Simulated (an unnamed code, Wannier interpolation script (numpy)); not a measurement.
**LaP: Hall response under strain**

How sensitive is the Hall response of LaP to the lattice?

Program: the unnamed code. Level of theory: PBE, plane waves, spinors with spin–orbit coupling; Wannier interpolation. Results are calculated unless marked as measured.

This is a report of a sequence of runs, with most program output left out.

### 1. Set-up

The structure is cubic, space group Fm-3m (No. 225). Conventional cell: a = 6.025 Å, b = 6.025 Å, c = 6.025 Å, α = 90.00°, β = 90.00°, γ = 90.00°. La has 6 P at 3.01 Å nearest. Nearest to P lie 6 La at 3.01 Å. Farther neighbours are not listed.

Structure file:

```cif
data_structure
_symmetry_space_group_name_H-M 'Fm-3m'
_symmetry_Int_Tables_number 225
_cell_length_a 6.0250
_cell_length_b 6.0250
_cell_length_c 6.0250
_cell_angle_alpha 90.000
_cell_angle_beta 90.000
_cell_angle_gamma 90.000
_cell_volume 218.71
loop_
_atom_site_label
_atom_site_type_symbol
_atom_site_symmetry_multiplicity
_atom_site_Wyckoff_symbol
_atom_site_fract_x
_atom_site_fract_y
_atom_site_fract_z
_atom_site_occupancy
La1 La 4 a 0.00000 0.00000 0.00000 1
P1 P 4 b 0.50000 0.00000 0.00000 1
```

The cell is taken from the Crystallography Open Database. 

### 2. SCF on spinors, the unnamed code

Without spin–orbit coupling the spin Hall conductivity of a non-magnetic crystal vanishes, so the run uses two-component states. It also sets the energy scale for the windows of the Wannier step. A path through the zone is solved too, as a test for the model.

The input, input.yaml:

```yaml
crystal:
  lattice:
    - [0.0, 3.0125, 3.0125]
    - [3.0125, 0.0, 3.0125]
    - [3.0125, 3.0125, 0.0]
  atoms:
    - { symbol: La, position: [0.0, 0.0, 0.0] }
    - { symbol: P, position: [0.5, 0.5, 0.5] }
kpoints:
  mp_grid: { grid: [6, 6, 6] }
  band_path:
    path:
      - [0.0, 0.0, 0.0]
      - [0.5, 0.0, 0.5]
      - [0.625, 0.25, 0.625]
      - [0.375, 0.375, 0.75]
      - [0.0, 0.0, 0.0]
      - [0.5, 0.5, 0.5]
    npoints: 15
scf:
  occupations: { method: fermi_dirac, width: 0.05 }
  n_extra_bands: 34
  max_iter: 120
hamiltonian:
  xc: pbe
magnetization:
  noncollinear: true
  spin_orbit: true
output:
  write_bands: true
  eigenvalues: true
checkpoint:
  write: ck
```

Run with:

```sh
$ dft run input.yaml --threads 4 --pin off --max-ram 9216MiB --backend cpu --events-out ev --progress --plain --runs-dir out
```

The job ended after 6.9 s (4 threads of Intel Xeon Platinum 8488C (Sapphire Rapids), shared host; peak memory 0.62 GiB).

Read from the output:

- Fermi energy: 9.025 eV

The run, held to time reversal, converged; its Fermi energy lies at 9.02 eV on this program's zero.

### 3. Wannier functions

Hall sums need up to millions of k-points, far too many to solve directly. Wannier functions carry the Hamiltonian from a coarse mesh to any point. States in the frozen window are kept exactly on the mesh, and the wide outer window gives the s and p orbitals states to project on.

Trial orbitals: La 6s, La 6p, La 5d, La 4f, P 3s and P 3p (40 spinor functions). The windows are counted from the Fermi energy of the run before: outer to 27.4 eV above it, frozen to 3.0 eV.

input.yaml, the sections that differ from step 2:

```yaml
kpoints:
  mp_grid: { grid: [6, 6, 6] }
checkpoint:
  read: ck
output:
  wannier:
    kmesh: [4, 4, 4]
    projections:
      - { species: La, l: s, shell: 6 }
      - { species: La, l: p, shell: 6 }
      - { species: La, l: d, shell: 5 }
      - { species: La, l: f, shell: 4 }
      - { species: P, l: s, shell: 3 }
      - { species: P, l: p, shell: 3 }
    seedname: w
    disentanglement: { window: [-0.34, 36.44], frozen_window: [-0.34, 12.02] }
# crystal, scf, hamiltonian, magnetization: as in step 2
```

Elapsed: 7.1 s, on 4 threads; peak memory 0.68 GiB; 20 s of CPU time.

The run warns that some states missed the solver's threshold; the test on the path below shows whether that reached the model.

The run wrote the overlaps, projections and energies for the next step.

### 4. Sums over the zone

Now the model is summed over the zone. Several meshes show the convergence; the finer ones use the symmetry of the state to skip equivalent points.

A script picks the subspace from the projections, lowers the spread by a short descent, and takes spin and orbital operators from the orthonormalised projections. Pairs of states closer than 0.02 eV are damped in the spin and orbital sums (the key broadening serves the optics alone). Meshes are rounded to multiples of the Wannier mesh, and the results are averaged over the point group, which imposes its zeros and equalities. The tops of the windows are set anew from the energies on the Wannier mesh. 

The input, berry.in:

```
seed = w
model = projections
fermi_energy = 9.02486
temperature = 300
threads = 4
electrons = 8
meshes = 24 24 24  48 48 48  72 72 72
reduce_mesh = true
outer_window = -0.34 35.49
frozen_window = -0.34 12.02
subspace_iterations = 15
spread_steps = 150
start = atomic
broadening = 0.1
bands_file = bands.tsv
path = 0 0 0  0.5 0 0.5  0.625 0.25 0.625  0.375 0.375 0.75  0 0 0  0.5 0.5 0.5
check_window = 1.5
```

Run with:

```sh
$ python berry.py berry.in
```

Run time: 54 s. Hardware: 4 threads; peak memory 0.43 GiB.

Counting electrons on the dense mesh moves the Fermi energy by +21 meV from the typed one; the mesh and smearing of the self-consistent run and the miss of the model all enter. All sums of the script use the moved value.

The model follows the run's bands within 1.5 eV of the Fermi energy to 20 meV r.m.s. and 98 meV at worst, inside the 50 and 400 meV that were set as limits.

On the meshes from coarse to fine the spin Hall component z:xy at 300 K reads -50, -46 and -48 (hbar/e) S/cm. The last step changes it by about 4 %.

T = 300 K, mesh [72, 72, 72]. The spin Hall conductivity, z:xy = x:yz = y:zx by shift of the Fermi energy, zero at the neutral filling:

shift of the Fermi energy (eV), spin Hall conductivity, z:xy = x:yz = y:zx ((hbar/e) S/cm) and a bar from the least value:
```
    -1.50        226 ##########
    -1.40        310 #############
    -1.35        374 ###############
    -1.25        554 #####################
    -1.20        667 #########################
    -1.10        809 ##############################
    -1.00        608 #######################
    -0.95        472 ##################
    -0.85        335 ##############
    -0.75        316 #############
    -0.70        322 #############
    -0.60        314 #############
    -0.55        285 ############
    -0.45        180 ########
    -0.35         46 ###
    -0.30         -8 ##
    -0.20        -45 
    -0.10        -54 
    -0.05        -49 
     0.00        -48 
     0.05        -48 
     0.10        -44 
     0.20        -35 #
     0.30        -29 #
     0.35        -27 #
     0.45        -24 #
     0.55        -22 #
     0.60        -21 #
     0.70        -20 #
     0.75        -20 #
     0.85        -20 #
     0.95        -20 #
     1.00        -21 #
     1.10        -22 #
     1.20        -24 #
     1.25        -26 #
     1.35        -30 #
     1.40        -32 #
     1.50        -38 #
```

### 5. SCF on spinors, the unnamed code

The cell is changed (axial strain +0.080, counted from the unstrained cell), and the chain is run anew.

The cell differs from the one that the last finished run ended in (a 4.260 → 4.358 Å, b 4.260 → 4.358 Å, c 4.260 → 4.099 Å, α 60.0 → 61.9°, β 60.0 → 61.9°, γ 60.0 → 56.1°).

input.yaml, the sections that differ from step 3:

```yaml
crystal:
  lattice:
    - [0.0, 2.89877948, 3.2535]
    - [2.89877948, 0.0, 3.2535]
    - [2.89877948, 2.89877948, 0.0]
  atoms:
    - { symbol: La, position: [0.0, 0.0, 0.0] }
    - { symbol: P, position: [0.5, 0.5, 0.5] }
kpoints:
  mp_grid: { grid: [6, 6, 6] }
  band_path:
    path:
      - [0.0, 0.0, 0.0]
      - [0.0, 0.5, 0.5]
      - [0.25, 0.75, 0.5]
      - [0.0, 0.5, 0.0]
      - [0.0, 0.0, 0.0]
      - [0.5, 0.5, 0.0]
    npoints: 15
output:
  write_bands: true
  eigenvalues: true
checkpoint:
  write: ck
# scf, hamiltonian, magnetization: as in step 3
```

Run with:

```sh
$ dft run input.yaml --threads 4 --pin off --max-ram 9216MiB --backend cpu --events-out ev --progress --plain --runs-dir out
```

Run time: 6.9 s. Hardware: 4 threads; peak memory 0.63 GiB.

Numbers from this step:

```
Fermi energy : 9.130 eV
```

The run, held to time reversal, converged; its Fermi energy lies at 9.13 eV on this program's zero.

### 6. Overlaps and projections

The Wannier step is made anew for this run.

Trial orbitals: La 6s, La 6p, La 5d, La 4f, P 3s and P 3p (40 spinor functions). The windows are counted from the Fermi energy of the run before: outer to 27.4 eV above it, frozen to 3.0 eV.

input.yaml, the sections that differ from step 5:

```yaml
kpoints:
  mp_grid: { grid: [6, 6, 6] }
checkpoint:
  read: ck
output:
  wannier:
    kmesh: [4, 4, 4]
    projections:
      - { species: La, l: s, shell: 6 }
      - { species: La, l: p, shell: 6 }
      - { species: La, l: d, shell: 5 }
      - { species: La, l: f, shell: 4 }
      - { species: P, l: s, shell: 3 }
      - { species: P, l: p, shell: 3 }
    seedname: w
    disentanglement: { window: [-0.37, 36.54], frozen_window: [-0.37, 12.13] }
# crystal, scf, hamiltonian, magnetization: as in step 5
```

It took 9.8 s on 4 threads; peak memory 0.7 GiB; 30 s of CPU time.

The run warns that some states missed the solver's threshold; the test on the path below shows whether that reached the model.

The run wrote the overlaps, projections and energies for the next step.

### 7. Sums over the zone

The script again builds its own model from the overlaps and sums it.

The input, berry.in:

```
seed = w
model = projections
fermi_energy = 9.13016
temperature = 300
threads = 4
electrons = 8
meshes = 20 20 20  40 40 40  60 60 60
reduce_mesh = true
outer_window = -0.37 34.84
frozen_window = -0.37 12.13
subspace_iterations = 15
spread_steps = 150
start = atomic
broadening = 0.1
bands_file = bands.tsv
path = 0 0 0  0 0.5 0.5  0.25 0.75 0.5  -0 0.5 -0  0 0 0  0.5 0.5 0
check_window = 1.5
```

Run with:

```sh
$ python berry.py berry.in
```

The job ended after 65 s (4 threads; peak memory 0.44 GiB).

The model follows the run's bands within 1.5 eV of the Fermi energy to 16 meV r.m.s. and 66 meV at worst, inside the 50 and 400 meV that were set as limits.

On the meshes from coarse to fine the spin Hall component z:xy at 300 K reads -321, -284 and -295 (hbar/e) S/cm. The last step changes it by about 4 %.

### 8. The state with spin–orbit coupling, the unnamed code

The cell is changed (volume strain -0.030, counted from the unstrained cell), and the chain is run anew.

The cell differs from the one that the last finished run ended in (a 4.358 → 4.217 Å, b 4.358 → 4.217 Å, c 4.099 → 4.217 Å, α 61.9 → 60.0°, β 61.9 → 60.0°, γ 56.1 → 60.0°).

input.yaml, the sections that differ from step 6:

```yaml
crystal:
  lattice:
    - [0.0, 2.98206863, 2.98206863]
    - [2.98206863, 0.0, 2.98206863]
    - [2.98206863, 2.98206863, 0.0]
  atoms:
    - { symbol: La, position: [0.0, 0.0, 0.0] }
    - { symbol: P, position: [0.5, 0.5, 0.5] }
kpoints:
  mp_grid: { grid: [6, 6, 6] }
  band_path:
    path:
      - [0.0, 0.0, 0.0]
      - [0.5, 0.0, 0.5]
      - [0.625, 0.25, 0.625]
      - [0.375, 0.375, 0.75]
      - [0.0, 0.0, 0.0]
      - [0.5, 0.5, 0.5]
    npoints: 15
output:
  write_bands: true
  eigenvalues: true
checkpoint:
  write: ck
# scf, hamiltonian, magnetization: as in step 6
```

Run with:

```sh
$ dft run input.yaml --threads 4 --pin off --max-ram 9216MiB --backend cpu --events-out ev --progress --plain --runs-dir out
```

Wall time 5.2 s (4 threads); peak memory 0.61 GiB; 19 s of CPU time.

Numbers from this step:

| Property | Result |
| --- | --- |
| Fermi energy | 9.387 eV |

The run, held to time reversal, converged; its Fermi energy lies at 9.39 eV on this program's zero.

### 9. Overlaps and projections

Trial orbitals: La 6s, La 6p, La 5d, La 4f, P 3s and P 3p (40 spinor functions). The windows are counted from the Fermi energy of the run before: outer to 28.0 eV above it, frozen to 3.0 eV.

input.yaml, the sections that differ from step 8:

```yaml
kpoints:
  mp_grid: { grid: [6, 6, 6] }
checkpoint:
  read: ck
output:
  wannier:
    kmesh: [4, 4, 4]
    projections:
      - { species: La, l: s, shell: 6 }
      - { species: La, l: p, shell: 6 }
      - { species: La, l: d, shell: 5 }
      - { species: La, l: f, shell: 4 }
      - { species: P, l: s, shell: 3 }
      - { species: P, l: p, shell: 3 }
    seedname: w
    disentanglement: { window: [-0.04, 37.36], frozen_window: [-0.04, 12.39] }
# crystal, scf, hamiltonian, magnetization: as in step 8
```

It took 6.8 s on 4 threads; peak memory 0.68 GiB.

The run warns that some states missed the solver's threshold; the test on the path below shows whether that reached the model.

The run wrote the overlaps, projections and energies for the next step.

### 10. Interpolation on dense meshes

The input, berry.in:

```
seed = w
model = projections
fermi_energy = 9.38702
temperature = 300
threads = 4
electrons = 8
meshes = 24 24 24  48 48 48  72 72 72
reduce_mesh = true
outer_window = -0.04 36.40
frozen_window = -0.04 12.39
subspace_iterations = 15
spread_steps = 150
start = atomic
broadening = 0.1
bands_file = bands.tsv
path = 0 0 0  0.5 0 0.5  0.625 0.25 0.625  0.375 0.375 0.75  0 0 0  0.5 0.5 0.5
check_window = 1.5
```

Run with:

```sh
$ python berry.py berry.in
```

The job ended after 41 s (4 threads; peak memory 0.43 GiB).

The model follows the run's bands within 1.5 eV of the Fermi energy to 23 meV r.m.s. and 111 meV at worst, inside the 50 and 400 meV that were set as limits.

On the meshes from coarse to fine the spin Hall component z:xy at 300 K reads -110, -107 and -108 (hbar/e) S/cm. The last step changes it by about 1 %, so at the Fermi energy the sum has settled for this model.

### 11. Side by side

```csv
run,spin Hall conductivity ((hbar/e) S/cm),"miss along the path near the Fermi energy, r.m.s. (eV)",core-minutes
unstrained,-48,0.0203,4.6
axial strain +0.080,-295,0.0164,5.4
volume strain -0.030,-108,0.0231,3.5
```

The runs together, line z:xy. Spin Hall conductivity, z:xy against shift of the Fermi energy, zero at the neutral filling; values in (hbar/e) S/cm:

| shift of the Fermi energy (eV) | unstrained | axial strain +0.080 | volume strain -0.030 |
| --- | --- | --- | --- |
| -1.50 | 226 | 333 | 236 |
| -1.40 | 310 | 366 | 320 |
| -1.35 | 374 | 390 | 379 |
| -1.25 | 554 | 444 | 539 |
| -1.20 | 667 | 474 | 638 |
| -1.10 | 809 | 539 | 810 |
| -1.00 | 608 | 620 | 756 |
| -0.95 | 472 | 663 | 634 |
| -0.85 | 335 | 724 | 430 |
| -0.75 | 316 | 670 | 368 |
| -0.70 | 322 | 607 | 364 |
| -0.60 | 314 | 475 | 346 |
| -0.55 | 285 | 405 | 308 |
| -0.45 | 180 | 302 | 200 |
| -0.35 | 45.9 | 195 | 61.9 |
| -0.30 | -8.1 | 140 | -1.4 |
| -0.20 | -45.3 | -17.6 | -94 |
| -0.10 | -54.4 | -301 | -159 |
| -0.05 | -48.9 | -333 | -141 |
| 0.00 | -47.9 | -295 | -108 |
| 0.05 | -47.6 | -220 | -82.6 |
| 0.10 | -43.9 | -154 | -65.4 |
| 0.20 | -35.2 | -84.2 | -44.9 |
| 0.30 | -29.3 | -55.6 | -34.3 |
| 0.35 | -27.2 | -47.1 | -30.9 |
| 0.45 | -24.1 | -36.1 | -25.9 |
| 0.55 | -22 | -30.2 | -22.7 |
| 0.60 | -21.2 | -28.4 | -21.5 |
| 0.70 | -20.2 | -26.6 | -19.9 |
| 0.75 | -20 | -26.3 | -19.3 |
| 0.85 | -19.9 | -26.8 | -18.7 |
| 0.95 | -20.4 | -28.6 | -18.7 |
| 1.00 | -20.9 | -30 | -18.8 |
| 1.10 | -22.3 | -33.8 | -19.7 |
| 1.20 | -24.4 | -37.8 | -21.1 |
| 1.25 | -25.8 | -39.9 | -22.1 |
| 1.35 | -29.5 | -44.7 | -24.9 |
| 1.40 | -31.8 | -47.6 | -26.7 |
| 1.50 | -38 | -54 | -31.6 |

The three components z:xy, x:yz and y:zx, in (ħ/e) S/cm:

```csv
run,z:xy,x:yz,y:zx
unstrained,-48,-48,-48
axial strain +0.080,-295,-73,-75
volume strain -0.030,-108,-108,-108
```

### 12. Summary of results

```json
{
 "spin Hall conductivity z:xy, unstrained": "-48 (hbar/e) S/cm",
 "spin Hall conductivity z:xy, axial strain +0.080": "-295 (hbar/e) S/cm",
 "spin Hall conductivity z:xy, volume strain -0.030": "-108 (hbar/e) S/cm"
}
```

What this shows: The component that moves most, z:xy, spans -295 to -48 (ħ/e) S/cm over the 3 runs whose values stand. Atoms moved with the cell and were not relaxed. Axial strain changes the main axis by the stated share at fixed volume. Only the intrinsic part is computed; wherever there are carriers, scattering adds side-jump and skew parts of either sign.

[Logs and program files are shortened in this print: banners, set-up blocks, solver, clock and traceback lines can be left out without a mark of their own.]

[Logs are printed without paths, hosts, clocks, repeated set-up lines and the standing remarks that a program may print on its own settings, such as how far it seeks lower states.]

[Hosts, paths, dates, database ids (printed as entryN), source tags and the programs' standing remarks are cut or masked in the printed files.]

[Where a cell is said to come from a database of computed structures, the database is the Materials Project.]

[Lattice constants of own cells that a recipe calls measured were typed without a cited source.]
